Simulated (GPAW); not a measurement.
**Near-edge structure at the V K edge of V2Cd2O7 (C2/m)**

What does one-electron theory with a core hole give for the V K edge of V2Cd2O7 (C2/m)?

Program: GPAW 26.7.0. Level of theory: X-ray absorption from dipole matrix elements to empty bands, plane-wave PAW LDA+U. Results are calculated unless marked as measured.

## Step 1: Set-up

The structure is monoclinic, space group C2/m (No. 12). The conventional cell has a = 7.063 Å, b = 9.065 Å, c = 5.007 Å, α = 90.00°, β = 103.09°, γ = 90.00°. Nearest to Cd lie 6 O at 2.25 to 2.39 Å. Nearest to V lie 4 O at 1.71 to 1.76 Å. Nearest to O lie 1 V at 1.71 Å and 2 Cd at 2.29 Å. Nearest to O lie 2 V at 1.76 Å. Nearest to O lie 1 V at 1.71 Å and 2 Cd at 2.25 to 2.39 Å. Farther neighbours and most contacts between anions are not listed.

Structure file:

```cif
data_structure
_symmetry_space_group_name_H-M 'P 1'
_symmetry_Int_Tables_number 1
_cell_length_a 5.7458
_cell_length_b 5.7458
_cell_length_c 5.0067
_cell_angle_alpha 98.003
_cell_angle_beta 98.003
_cell_angle_gamma 104.149
_cell_volume 156.11
loop_
_atom_site_label
_atom_site_type_symbol
_atom_site_fract_x
_atom_site_fract_y
_atom_site_fract_z
_atom_site_occupancy
Cd1 Cd 0.69417 0.30583 0.50000 1
Cd2 Cd 0.30583 0.69417 0.50000 1
V3 V 0.77303 0.77303 0.09181 1
V4 V 0.22697 0.22697 0.90819 1
O5 O 0.39599 0.39599 0.21199 1
O6 O 0.60401 0.60401 0.78801 1
O7 O 0.00000 0.00000 0.00000 1
O8 O 0.60673 0.91790 0.28003 1
O9 O 0.08210 0.39327 0.71997 1
O10 O 0.39327 0.08210 0.71997 1
O11 O 0.91790 0.60673 0.28003 1
```

## Step 2: The field without a hole

The ground state comes first: it tells whether the system has a gap, which decides how the excited electron is treated.

The input, scf.py:

```python
import numpy as np
from ase import Atoms
from ase.parallel import parprint, paropen
from gpaw import GPAW, PW, FermiDirac, Mixer, MixerDif, setup_paths
from gpaw.test import gen
setup_paths.insert(0, '.')
gen('V', name='nch1s', xcname='LDA', corehole=(1, 0, 0), write_xml=True)
from gpaw.mpi import world
world.barrier()

atoms = Atoms('Cd2V2O7',
    cell=[[3.53157859, -4.53231285, 0],
     [3.53157859, 4.53231285, 0],
     [-1.13413649, 0, 4.87652725]],
    scaled_positions=[[0.69416659, 0.30583341, 0.5],
     [0.30583341, 0.69416659, 0.5],
     [0.77302733, 0.77302733, 0.09180961],
     [0.22697267, 0.22697267, 0.90819039],
     [0.3959921, 0.3959921, 0.2119937],
     [0.6040079, 0.6040079, 0.7880063],
     [0, 0, 0],
     [0.60672567, 0.91790181, 0.28002789],
     [0.08209819, 0.39327433, 0.71997211],
     [0.39327433, 0.08209819, 0.71997211],
     [0.91790181, 0.60672567, 0.28002789]],
    magmoms=[0.0, 0.0, 2.0, -2.0, 0.0, 0.0, 0.0, 0.0, 0.0, 0.0, 0.0],
    pbc=True)
atoms.calc = calc = GPAW(legacy_gpaw=True, mode=PW(500, force_complex_dtype=True), xc='LDA', setups={'V': ':d,3.3', 2: 'nch1s:d,3.3'},
    kpts={'size': (3, 3, 3), 'gamma': True}, occupations=FermiDirac(0.05),
    charge=0, mixer=MixerDif(0.05, 8, 50), maxiter=150,
    convergence={'density': 0.0001, 'eigenstates': 1e-6}, txt='scf.txt')
energy = atoms.get_potential_energy() + calc.get_reference_energy()
ef = calc.get_fermi_level()
out = dict(energy=energy, fermi=ef, forces=atoms.get_forces().tolist(), magmoms=atoms.get_magnetic_moments().tolist())
parprint(f'all-electron energy {energy:.4f} eV, Fermi level {ef:.4f} eV')
ev = np.array([[calc.get_eigenvalues(k, s) for k in range(len(calc.get_ibz_k_points()))] for s in range(calc.get_number_of_spins())])
out['homo'], out['lumo'], out['counts'] = ev[ev < ef].max(), ev[ev > ef].min(), sorted(set((ev < ef).sum((0, 2)).tolist()))
out['filled'] = (ev[:, 0] < ef).sum(1).tolist()
import json
with paropen('out.json', 'w') as f:
    json.dump(out, f)
```

The run is started by

```bash
> OMP_NUM_THREADS=1 mpirun -n 4 gpaw python scf.py
```

Numbers of over 12 decimals in the logs are rounded to 6 here.

Output:

```text
Input parameters:
  convergence: {density: 0.0001,
                eigenstates: 1e-06}
  kpts: {gamma: True,
         size: (3, 3, 3)}
  maxiter: 150
  mixer: {backend: pulay,
          beta: 0.05,
          method: difference,
          nmaxold: 8,
          weight: 50}
  mode: {ecut: 500.0,
         force_complex_dtype: True,
         name: pw}
  occupations: {fixmagmom: False,
                name: fermi-dirac,
                width: 0.05}
  setups: {2: nch1s:d,3.3,
           V: :d,3.3}

Initialize ...

[... PAW data sets ...]

Reference energy: -369802.493451  # eV

Spin-polarized calculation.
Initial magnetic moment: 0.000000

[... convergence settings ...]
Symmetries present (total): 2
  [... symmetry matrices ...]

27 k-points: 3 x 3 x 3 Monkhorst-Pack grid
10 k-points in the irreducible part of the Brillouin zone
       k-points in crystal coordinates                weights
   0:     0.00000000    0.00000000    0.00000000          1/27
   1:     0.00000000    0.00000000    0.33333333          2/27
   2:     0.33333333   -0.33333333    0.00000000          2/27
   3:     0.33333333   -0.33333333    0.33333333          4/27
   4:     0.33333333    0.00000000   -0.33333333          4/27
   5:     0.33333333    0.00000000    0.00000000          4/27
   6:     0.33333333    0.00000000    0.33333333          4/27
   7:     0.33333333    0.33333333   -0.33333333          2/27
   8:     0.33333333    0.33333333    0.00000000          2/27
   9:     0.33333333    0.33333333    0.33333333          2/27

Wave functions: Plane wave expansion
  Cutoff energy: 500.000 eV
  Number of coefficients (min, max): 3941, 3987
  Pulay-stress correction: 0.000000 eV/Ang^3 (de/decut=0.000000)
  Using FFTW library
  Wavefunction extrapolation:
    Improved wavefunction reuse through dual PAW basis

Occupation numbers: Fermi-Dirac:
  width: 0.0500  # eV

Eigensolver
   Davidson(niter=2)

Densities:
  Coarse grid: 30*30*27 grid
  Fine grid: 60*60*54 grid
  Total Charge: 0.000000

Density mixing:
  Method: difference
  Backend: pulay
  Linear mixing parameter: 0.05
  old densities: 8
  Width of damping distribution: 1.1
  Damping of long wavelength oscillations: 50

[... Hamiltonian set-up ...]
Number of atoms: 11
Number of atomic orbitals: 72
Number of bands in calculation: 60
Number of valence electrons: 92
Bands to converge: occupied

... initialized

Initializing position-dependent things.

Density initialized from atomic densities
Creating initial wave functions:
  60 bands from LCAO basis set

          VO
                 Od
          O
               Cd     O
               O    O
        O             V

Atomic positions and initial magnetic moments

Positions:
   0 Cd     2.964510   -1.760047    2.438264    ( 0.0000,  0.0000,  0.0000)
   1 Cd     2.964510    1.760047    2.438264    ( 0.0000,  0.0000,  0.0000)
   2 V      5.355889   -0.000000    0.447712    ( 0.0000,  0.0000,  2.0000)
   3 V      0.573132   -0.000000    4.428815    ( 0.0000,  0.0000, -2.0000)
   4 O      2.556525    0.000000    1.033793    ( 0.0000,  0.0000,  0.0000)
   5 O      3.372496    0.000000    3.842734    ( 0.0000,  0.0000,  0.0000)
   6 O      0.000000    0.000000    0.000000    ( 0.0000,  0.0000,  0.0000)
   7 O      5.066752    1.410348    1.365564    ( 0.0000,  0.0000,  0.0000)
   8 O      0.862269    1.410348    3.510964    ( 0.0000,  0.0000,  0.0000)
   9 O      0.862269   -1.410348    3.510964    ( 0.0000,  0.0000,  0.0000)
  10 O      5.066752   -1.410348    1.365564    ( 0.0000,  0.0000,  0.0000)

Unit cell:
           periodic     x           y           z      points  spacing
  1. axis:    yes    3.531579   -4.532313    0.000000    30     0.1827
  2. axis:    yes    3.531579    4.532313    0.000000    30     0.1827
  3. axis:    yes   -1.134136    0.000000    4.876527    27     0.1806

  Lengths:   5.745773   5.745773   5.006674
[...]
iter:  12   -75.350296c  -3.86  -2.62    -0.0000
iter:  13   -75.349974c  -4.26  -3.28    -0.0000
iter:  14   -75.350012c  -5.19  -3.29    +0.0000
iter:  15   -75.350132c  -5.25  -3.55    -0.0000
iter:  16   -75.350039c  -5.04  -3.35    +0.0000
iter:  17   -75.350015c  -5.34  -3.86    +0.0000
iter:  18   -75.350015c  -5.89  -4.26c   -0.0000
iter:  19   -75.350014c  -6.63c -4.31c   -0.0000

Converged after 19 iterations.

Dipole moment: (-0.000000, 0.000000, 0.000000) |e|*Ang

Total magnetic moment: (0.000000, 0.000000, -0.000000)
Local magnetic moments:
   0 Cd ( 0.000000,  0.000000,  0.000000)
   1 Cd ( 0.000000,  0.000000,  0.000000)
   2 V  ( 0.000000,  0.000000,  0.000002)
   3 V  ( 0.000000,  0.000000, -0.000002)
   4 O  ( 0.000000,  0.000000,  0.000000)
   5 O  ( 0.000000,  0.000000, -0.000000)
   6 O  ( 0.000000,  0.000000,  0.000000)
   7 O  ( 0.000000,  0.000000, -0.000000)
   8 O  ( 0.000000,  0.000000,  0.000000)
   9 O  ( 0.000000,  0.000000,  0.000000)
  10 O  ( 0.000000,  0.000000, -0.000000)

Energy contributions relative to reference atoms: (reference = -369802.493451)

Kinetic:        +57.984508
Potential:      -67.063592
External:        +0.000000
XC:             -66.130594
Entropy (-ST):   -0.000000
Local:           -0.140337
SIC:             +0.000000
--------------------------
Free energy:    -75.350014
Extrapolated:   -75.350014

Spin contamination: 0.000005 electrons
Showing only first 2 kpts
                      Up                     Down
 Kpt  Band  Eigenvalues  Occupancy  Eigenvalues  Occupancy
  0    44      1.58220    1.00000      1.58220    1.00000
  0    45      1.86790    1.00000      1.86790    1.00000
  0    46      5.09343    0.00000      5.09343    0.00000
  0    47      5.15923    0.00000      5.15923    0.00000

  1    44      1.70094    1.00000      1.70094    1.00000
  1    45      1.89162    1.00000      1.89162    1.00000
  1    46      5.02161    0.00000      5.02161    0.00000
  1    47      5.26189    0.00000      5.26189    0.00000

Fermi level: 3.43402

Gap: 2.782 eV
Transition (v -> c):
  (s=0, k=6, n=45, [0.33, 0.00, 0.33]) -> (s=1, k=2, n=46, [0.33, -0.33, 0.00])
Direct/indirect transitions are different
Direct gap: 2.883 eV
Transition at: (s=0->1, k=2, n=45, [0.33, -0.33, 0.00])

Forces in eV/Ang:
  0 Cd    0.00000    0.10764    0.00000
  1 Cd    0.00000   -0.10764    0.00000
  2 V    -0.12627    0.00000    0.05698
  3 V     0.12627    0.00000   -0.05698
  4 O    -0.15842    0.00000   -0.21925
  5 O     0.15842    0.00000    0.21925
  6 O     0.00000    0.00000   -0.00000
  7 O     0.13307   -0.28206   -0.10715
  8 O    -0.13307   -0.28206    0.10715
  9 O    -0.13307    0.28206    0.10715
 10 O     0.13307    0.28206   -0.10715
Scalar-relativistic atomic LDA calculation for V (Vanadium, Z=23)
Core hole in 1s state (1s occupation: 2.0)
600 radial gridpoints.
|------------------------------------------------|
|------------------------------------------------|
[... the atom generator's iteration count ...]

Energy contributions:
-------------------------
Kinetic:     +955.029371
XC:           -43.122236
Potential:  -1858.849044
-------------------------
Total:       -946.941909

state      eigenvalue         ekin         rmax
-----------------------------------------------
1s^2.0 :  -196.597232   257.919670        0.044
2s^2.0 :   -22.085145    45.302139        0.256
2p^6.0 :   -18.478769    44.150141        0.208
3s^2.0 :    -2.565793     9.552670        0.820
3p^6.0 :    -1.615533     8.189495        0.844
3d^3.0 :    -0.197746     4.508086        0.888
4s^2.0 :    -0.178072     0.959169        2.730
4p^0.0 :    -0.056085     0.492748        3.640
-----------------------------------------------
(units: Bohr and Hartree)

Generating PAW setup
Kinetic energy of the core from tauc = 876.584188
Cutoffs:
rc(s)=2.370
rc(p)=2.420
rc(d)=2.210
rc(vbar)=2.310
rc(comp)=2.240
rc(nct)=2.420

Kinetic energy of the core states: 871.344464
Charge: 0.0
Core electrons: 10.0
Valence electrons: 13.0
Pseudo-core charge: 0.000000
Shape function alpha=1.993
Pseudo-electron charge 4.828295
state    eigenvalue         norm
--------------------------------
3s(2) :    -2.565793     0.236428
4s(2) :    -0.178072     1.003464
3p(6) :    -1.615533     0.171625
4p(0) :    -0.056085     0.989693
3d(3) :    -0.197746     0.439587
*d    :     0.802254
--------------------------------

Diagonalizing with gridspacing h=0.050

state   all-electron     PAW
-------------------------------
3s:      -2.565793    -2.566150
3p:      -1.615533    -1.616425
3d:      -0.197746    -0.198316
*f:                    0.067119
-------------------------------
all-electron energy -369877.8435 eV, Fermi level 3.4340 eV
```

Elapsed: 32 s, on 4 MPI ranks of Intel Xeon Platinum 8488C (Sapphire Rapids), shared host; peak memory 0.28 GiB.

The mesh shows a gap of 2.78 eV, so the hole is first treated in a charged cell, without the excited electron.

## Step 3: Reference energy of the cell

The photon energy needs a difference of total energies, so the cell and mesh of the coming hole run are first run without a hole.

This run holds the same structure in another cell (a 5.746 → 5.007 Å, c 5.007 → 5.746 Å, α 98.0 → 104.1°, γ 104.1 → 98.0°).

The input, scf.py:

```python
import numpy as np
from ase import Atoms
from ase.parallel import parprint, paropen
from gpaw import GPAW, PW, FermiDirac, Mixer, MixerDif, setup_paths
from gpaw.test import gen
setup_paths.insert(0, '.')
gen('V', name='nch1s', xcname='LDA', corehole=(1, 0, 0), write_xml=True)
from gpaw.mpi import world
world.barrier()

atoms = Atoms('Cd2V2O7',
    cell=[[-1.13413649, 0, 4.87652725],
     [3.53157859, -4.53231285, 0],
     [3.53157859, 4.53231285, 0]],
    scaled_positions=[[0.5, 0.69416659, 0.30583341],
     [0.5, 0.30583341, 0.69416659],
     [0.09180961, 0.77302733, 0.77302733],
     [0.90819039, 0.22697267, 0.22697267],
     [0.2119937, 0.3959921, 0.3959921],
     [0.7880063, 0.6040079, 0.6040079],
     [0, 0, 0],
     [0.28002789, 0.60672567, 0.91790181],
     [0.71997211, 0.08209819, 0.39327433],
     [0.71997211, 0.39327433, 0.08209819],
     [0.28002789, 0.91790181, 0.60672567]],
    magmoms=[0.0, 0.0, 2.0, -2.0, 0.0, 0.0, 0.0, 0.0, 0.0, 0.0, 0.0],
    pbc=True)
atoms.calc = calc = GPAW(legacy_gpaw=True, mode=PW(500, force_complex_dtype=True), xc='LDA', setups={'V': ':d,3.3', 2: 'nch1s:d,3.3'},
    kpts={'size': (3, 3, 3), 'gamma': True}, occupations=FermiDirac(0.02),
    charge=0, mixer=MixerDif(0.05, 8, 50), maxiter=150,
    convergence={'density': 0.0001, 'eigenstates': 1e-6}, txt='scf.txt')
energy = atoms.get_potential_energy() + calc.get_reference_energy()
ef = calc.get_fermi_level()
out = dict(energy=energy, fermi=ef, forces=atoms.get_forces().tolist(), magmoms=atoms.get_magnetic_moments().tolist())
parprint(f'all-electron energy {energy:.4f} eV, Fermi level {ef:.4f} eV')
ev = np.array([[calc.get_eigenvalues(k, s) for k in range(len(calc.get_ibz_k_points()))] for s in range(calc.get_number_of_spins())])
out['homo'], out['lumo'], out['counts'] = ev[ev < ef].max(), ev[ev > ef].min(), sorted(set((ev < ef).sum((0, 2)).tolist()))
out['filled'] = (ev[:, 0] < ef).sum(1).tolist()
import json
with paropen('out.json', 'w') as f:
    json.dump(out, f)
```

Output:

```text
Input parameters:
  convergence: {density: 0.0001,
                eigenstates: 1e-06}
  kpts: {gamma: True,
         size: (3, 3, 3)}
  maxiter: 150
  mixer: {backend: pulay,
          beta: 0.05,
          method: difference,
          nmaxold: 8,
          weight: 50}
  mode: {ecut: 500.0,
         force_complex_dtype: True,
         name: pw}
  occupations: {fixmagmom: False,
                name: fermi-dirac,
[...]
4s(2) :    -0.178072     1.003464
3p(6) :    -1.615533     0.171625
4p(0) :    -0.056085     0.989693
3d(3) :    -0.197746     0.439587
*d    :     0.802254
--------------------------------

Diagonalizing with gridspacing h=0.050

state   all-electron     PAW
-------------------------------
3s:      -2.565793    -2.566150
3p:      -1.615533    -1.616425
3d:      -0.197746    -0.198316
*f:                    0.067119
-------------------------------
all-electron energy -369877.8435 eV, Fermi level 2.5097 eV
[key lines of the parts left out:]
Converged after 19 iterations.
Dipole moment: (-0.000000, 0.000000, 0.000000) |e|*Ang
Free energy:    -75.350014
Fermi level: 2.50973
```

The job ended after 33 s (4 MPI ranks; peak memory 0.29 GiB).

Reference energy: -369877.844 eV with the cores included.

(Part 1 of 3 ends here.)

[Banner, clock and machine lines of the logs are left out without a mark of their own.]

[Logs are printed without paths, hosts, clocks, repeated set-up lines and the standing remarks that a program may print on its own settings, such as how far it seeks lower states.]

[Hosts, paths, dates, database ids (printed as entryN), source tags and the programs' standing remarks are cut or masked in the printed files.]

[Lists of maxima count a maximum above −3 eV only where it reaches 4 % of the highest in the window and stands out from its surroundings by 2 % of it (1.5 % where it reaches 55 %); shoulders and weaker maxima are passed over, and of the rest the first, up to two pre-edge ones and the few strongest are named.]
